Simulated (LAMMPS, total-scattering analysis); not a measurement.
# 40SiO2-50ZrO2-10K2O (mol %): run and scatter

Aim: the structure of 40SiO2-50ZrO2-10K2O (mol %) at 300 K, and the X-ray and neutron patterns it would give.

Method: classical molecular dynamics (LAMMPS) with the Morse and Coulomb pair potential with partial charges (Pedone, Malavasi, Menziani, Cormack and Segre, J. Phys. Chem. B 110, 11780 (2006)). Composition: Si 13.5, Zr 16.5, K 6.7, O 63.3 atom %; 600 atoms.

## The run

The step of 2 fs has to resolve the fastest vibration, that of the lightest atoms and stiffest bonds. The random start is relaxed with capped moves and melted at fixed volume, so that it is forgotten as far as a few ps allow. The hottest part of the cooling also runs at fixed volume, because an open network can foam at zero pressure; below that the barostat finds the density. Long-range Coulomb forces go by PPPM, as in the potential's fit.

in.lmp:

```
# melt and quench of 40SiO2-50ZrO2-10K2O (mol %)
units metal
atom_style charge
boundary p p p
region box block 0 20.5687 0 20.5687 0 20.5687
create_box 4 box
mass 1 28.0850   # Si
mass 2 91.2240   # Zr
mass 3 39.0983   # K
mass 4 15.9990   # O
create_atoms 1 random 81 1007 NULL overlap 1.5 maxtry 2000
create_atoms 2 random 99 1014 NULL overlap 1.5 maxtry 2000
create_atoms 3 random 40 1021 NULL overlap 1.5 maxtry 2000
create_atoms 4 random 380 1028 NULL overlap 1.5 maxtry 2000
pair_style hybrid/overlay pedone 5.5 coul/long 8.0
pair_coeff * * coul/long
pair_coeff 1 4 pedone 0.340554 2.006700 2.100000 1   # Si-O
pair_coeff 2 4 pedone 0.206237 2.479675 2.436997 1   # Zr-O
pair_coeff 3 4 pedone 0.011612 2.062605 3.305308 5   # K-O
pair_coeff 4 4 pedone 0.042395 1.379316 3.618701 22   # O-O
set type 1 charge 2.4
set type 2 charge 2.4
set type 3 charge 0.6
set type 4 charge -1.2
kspace_style pppm 1.0e-4
neigh_modify delay 0 every 1 check yes
thermo_style custom step time temp pe press density
thermo_modify norm yes
timestep 0.002
thermo 100
minimize 1e-4 1e-4 200 2000
reset_timestep 0
velocity all create 3500 1008 mom yes dist gaussian
fix lim all nve/limit 0.05
fix lan all langevin 3500 3500 0.2 1009 zero yes
thermo 500
run 1000 post no
unfix lim
unfix lan
thermo 1333
fix md all nvt temp 3500 3500 0.2
run 4000 post no
unfix md
thermo 1625
fix md all nvt temp 3500 2200 0.2
run 3250 post no
unfix md
thermo 950
fix md all npt temp 2200 300 0.2 iso 0 0 2
run 4750 post no
unfix md
thermo 1250
fix md all npt temp 300 300 0.2 iso 0 0 2
run 2500 post no
unfix md
print "== production at 300 K"
dump d all custom 200 s0.traj id type xu yu zu
dump_modify d sort id format float %.3f
thermo 100
fix md all npt temp 300 300 0.2 iso 0 0 2
run 4000 post no
unfix md
undump d
```

```console
$ lmp -in in.lmp -log none -nocite
```

```text
[a thinned log: between the lines shown up to 5 are left out unmarked, longer gaps are marked]
LAMMPS (22 Jul 2025 - Update 4)
Created orthogonal box = (0 0 0) to (20.5687 20.5687 20.5687)
Created 81 atoms
Created 99 atoms
Created 40 atoms
Created 380 atoms
PPPM initialization ...
  G vector (1/distance) = 0.37084462
  grid = 20 20 20
  estimated relative force accuracy = 0.00010525282
   Step          Time           Temp          PotEng         Press         Density
         0   0              0              1.333101       1041440        3.6160038
       100   0.2            0             -14.794769      4085.0165      3.6160038
       104   0.208          0             -14.801474      3866.5228      3.6160038
Minimization stats:
  Iterations, force evaluations = 104 116
[... 9 lines left out ...]
      3999   7.998          3485.1332     -14.460067      39141.215      3.6160038
      6500   13             2992.5815     -14.57043       33318.615      3.6160038
      8250   16.5           2175.8951     -14.690778      7712.5887      3.6160038
     12350   24.7           626.05466     -14.966532     -3453.7551      3.6719466
     13750   27.5           307.21476     -15.008926     -4350.5568      3.7112965
     15500   31             291.32052     -15.011836      2480.2729      3.7410101
Loop time of 6.61126 s on 1 MPI rank(s) for 2500 steps with 600 atoms
== production at 300 K (one thermo line in eight is kept)
   Step          Time           Temp          PotEng         Press         Density
     15500   31             291.32052     -15.011836      2480.4618      3.7410101
     16300   32.6           312.46815     -15.008216     -1956.556       3.7158726
     17100   34.2           317.76099     -15.012286      3289.1155      3.7442078
     17900   35.8           282.63243     -15.009091     -6122.8793      3.7104597
     18700   37.4           320.03756     -15.011132     -892.17929      3.7244613
     19500   39             290.63728     -15.009452      2091.9056      3.7212898
Loop time of 10.6005 s on 1 MPI rank(s) for 4000 steps with 600 atoms
```

Run time: 48 s on 1 thread of Arm Neoverse V2, on a shared host, peak memory 0.1 GiB.

## Analysis

S(Q) is the Faber–Ziman total, Σ ci cj fi fj (Sij − 1)/⟨f⟩² + 1. Below 4 Å⁻¹ the partials are summed on the cell's own reciprocal vectors (from 0.31 Å⁻¹) and folded with a Gaussian of σ = 0.07 Å⁻¹; above it they are transforms of g(r) out to 10.2 Å, tapered over the last 40 %. X-rays take neutral-atom form factors, neutrons coherent lengths (Si 4.15071, Zr 7.16, K 3.67, O 5.8037 fm). G(r) = 4πrρ₀[g(r) − 1] carries the resolution of a Lorch-windowed transform up to 20 Å⁻¹. The patterns are simulated, not measured. The potential has fixed partial charges and no three-body term, so angles and changes of cation coordination with composition are its weak points, and some glasses come out too dense. It is averaged over 20 frames.

```
T (K)  state  density (g/cm³)  first clear X-ray maximum (Å⁻¹)  its height (X-ray)  first clear neutron maximum (Å⁻¹)  its height (neutron)  Si–O (Å)  O around Si  Zr–O (Å)  O on one former (%)      held  D over the elements, rough (10⁻⁹ m²/s)
  300  rigid            3.724                             2.17                1.48                               1.85                  0.71      1.60         3.99      2.09                 53.2  pressure                                       -
```

X-ray S(Q):

```tsv
Q (Å⁻¹)	300 K
0.8	-0.19
1.1	-0.22
1.4	0.02
1.7	0.53
2.0	1.44
2.3	1.27
2.6	0.35
2.9	0.52
3.2	0.82
3.5	1.13
3.8	1.55
4.1	1.43
4.4	1.06
4.7	0.82
5.0	0.75
5.3	0.80
5.6	0.95
5.9	1.10
6.2	1.11
6.5	1.07
6.8	1.06
7.1	0.99
7.4	0.95
7.7	0.98
8.0	0.97
8.3	0.95
8.6	0.93
8.9	0.96
```

At 300 K the maxima of S(Q), Q in Å⁻¹ (height), are X-ray: 2.17 (1.48), 3.90 (1.71), 6.07 (1.12), 9.84 (1.14); neutron: 1.85 (0.71), 2.98 (1.26), 3.88 (1.22), 6.85 (1.03). Its shells:

```
 pair  first peak (Å)  g there  first minimum (Å)  g there                    neighbours  X-ray weight (f = Z)  neutron weight
 Si–O            1.60     17.9               2.04     0.01    4.0 O per Si, 0.8 Si per O                  0.09            0.13
 Zr–O            2.09     11.6               2.72     0.07    5.9 O per Zr, 1.6 Zr per O                  0.30            0.27
  O–O            2.64      3.4               3.84     0.55                          10.2                  0.12            0.42
  K–O            2.72      2.4               3.70     0.72      8.8 O per K, 0.9 K per O                  0.06            0.06
Si–Si            3.16      4.4               3.58     0.18                           1.6                  0.02            0.01
Zr–Zr            3.29      3.5               4.52     0.33                           5.3                  0.20            0.04
Si–Zr            3.41      3.9               4.00     0.24  3.2 Zr per Si, 2.6 Si per Zr                  0.11            0.04
 Si–K            3.56      3.2               5.16     0.56    2.9 K per Si, 5.8 Si per K                  0.02            0.01
 Zr–K            3.65      2.1               5.36     0.57    2.5 K per Zr, 6.3 Zr per K                  0.08            0.02
```

Bonded neighbours (only these pairs count: cutoffs Si–O 2.04 Å, Zr–O 2.72 Å, K–O 3.7 Å): Si: 3 1.2 %, 4 99 %; Zr: 5 17 %, 6 72 %, 7 10 %, 8 0.8 %; K: 4 1.9 %, 5 1.2 %, 6 6.2 %, 7 14 %, 8 16 %, 9 26 %, 10 19 %, 11 12 %, 12 2.5 %, 13 0.6 %; O: 2 12 %, 3 50 %, 4 32 %, 5 5.7 %, 6 0.6 %. For K–O g doesn't fall to zero at the cutoff, so those shares hang on where it is put. Bridging oxygens per network former of four or fewer bonds: Si: Q0 20 %, Q1 28 %, Q2 36 %, Q3 15 %, Q4 1.2 %. Oxygen by network formers bound (Si, B, P, Ge and Al count): none 31 %, one 53 %, two 16 %. O–Si–O peak at 110°, Si–O–Si peak at 164° and O–Zr–O peak at 86°. These counts come from 4 frames.

**Reading.** The first Si–O shell holds 4.0 O at 1.60 Å, and g falls to nearly zero behind it. The first Zr–O shell holds 5.9 O at 2.09 Å, and g falls to nearly zero behind it. Anions around each cation, with the position of the first peak: K 8.8 (K–O 2.72 Å, to 3.70 Å, a soft count), Zr 5.9 (Zr–O 2.09 Å, to 2.72 Å) and Si 4.0 (Si–O 1.60 Å, to 2.04 Å). The weights that differ most between the probes (X-ray, neutron): O–O 0.12 and 0.42, Zr–Zr 0.20 and 0.04 and Si–Zr 0.11 and 0.04. At 2.98 Å⁻¹ neutrons show a peak (1.26) where X-rays give 0.62: term by term, w(S − 1) with f = Z as a rough X-ray weight: O–O +0.39 against +0.11, Zr–Zr -0.07 against -0.34 and Si–Zr -0.06 against -0.16 (neutron against X-ray). The quench is many orders of magnitude faster than melt spinning, so the glass is little relaxed.

[Logs are printed without paths, hosts, clocks, repeated set-up lines and the standing remarks that a program may print on its own settings, such as how far it seeks lower states.]
